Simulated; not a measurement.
Wanted: a high index at 1550 nm with the onset over 1.2 eV, as computed with an electronic-structure code, PBE, independent particles, without spin-orbit coupling.

Question: Which candidate fits best?
A. AgI (P6_3mc)
B. Li2O (Fm-3m)
C. ZnSe (F-43m)
D. InAgTe2 (I-42d)
E. KF (Fm-3m)

Answer: C. ZnSe: onset 1.34 eV, n(1550 nm) = 2.82, ε∞ 7.65; KF: onset 6.18 eV, n(1550 nm) = 1.45, ε∞ 2.11; Li2O: onset 5.31 eV, n(1550 nm) = 1.73, ε∞ 2.99; AgI: onset 1.42 eV, n(1550 nm) = 2.41, ε∞ 5.61/5.74; InAgTe2: onset 0.62 eV, n(1550 nm) = 3.47, ε∞ 11.06/11.32. Onset means α over 10⁴ cm⁻¹ along the first axis, or the direct gap if that lies higher, at a semilocal gap, which is as a rule too small; an indirect gap lets a real crystal absorb weakly lower down.

Wall times in the study that this comes from, which may hold more runs than are used here (PBE, cutoff 420 eV), on shared hosts:

| run | formula | atoms | k-mesh | dense mesh | hardware | wall time |
| --- | --- | --- | --- | --- | --- | --- |
| SCF and bands | KF | 2 | 7×7×7 | – | 4 threads of Intel Xeon Platinum 8375C at 2.90GHz (Ice Lake) | 0.52 s |
| SCF and optical response | KF | 2 | 7×7×7 | 8×8×8 | 4 threads of Intel Xeon Platinum 8375C at 2.90GHz (Ice Lake) | 2.4 s |
| SCF and bands | Li2O | 3 | 8×8×8 | – | 4 threads of Intel Xeon Platinum 8559C (Emerald Rapids) | 0.35 s |
| SCF and optical response | Li2O | 3 | 8×8×8 | 12×12×12 | 4 threads of Intel Xeon Platinum 8559C (Emerald Rapids) | 1.7 s |
| SCF and bands | AgI | 4 | 6×6×3 | – | 4 threads of Arm Neoverse V1 | 7.4 s |
| SCF and optical response | AgI | 4 | 6×6×3 | 9×9×4 | 4 threads of Arm Neoverse V1 | 2.5 min |
| SCF and bands | ZnSe | 2 | 7×7×7 | – | 4 threads of Arm Neoverse V2 | 0.99 s |
| SCF and optical response | ZnSe | 2 | 7×7×7 | 8×8×8 | 4 threads of Arm Neoverse V2 | 5.5 s |
| SCF and bands | InAgTe2 | 8 | 5×5×5 | – | 4 threads of Arm Neoverse V2 | 32 s |
| SCF and optical response | InAgTe2 | 8 | 5×5×5 | 6×6×6 | 4 threads of Arm Neoverse V2 | 6.6 min |
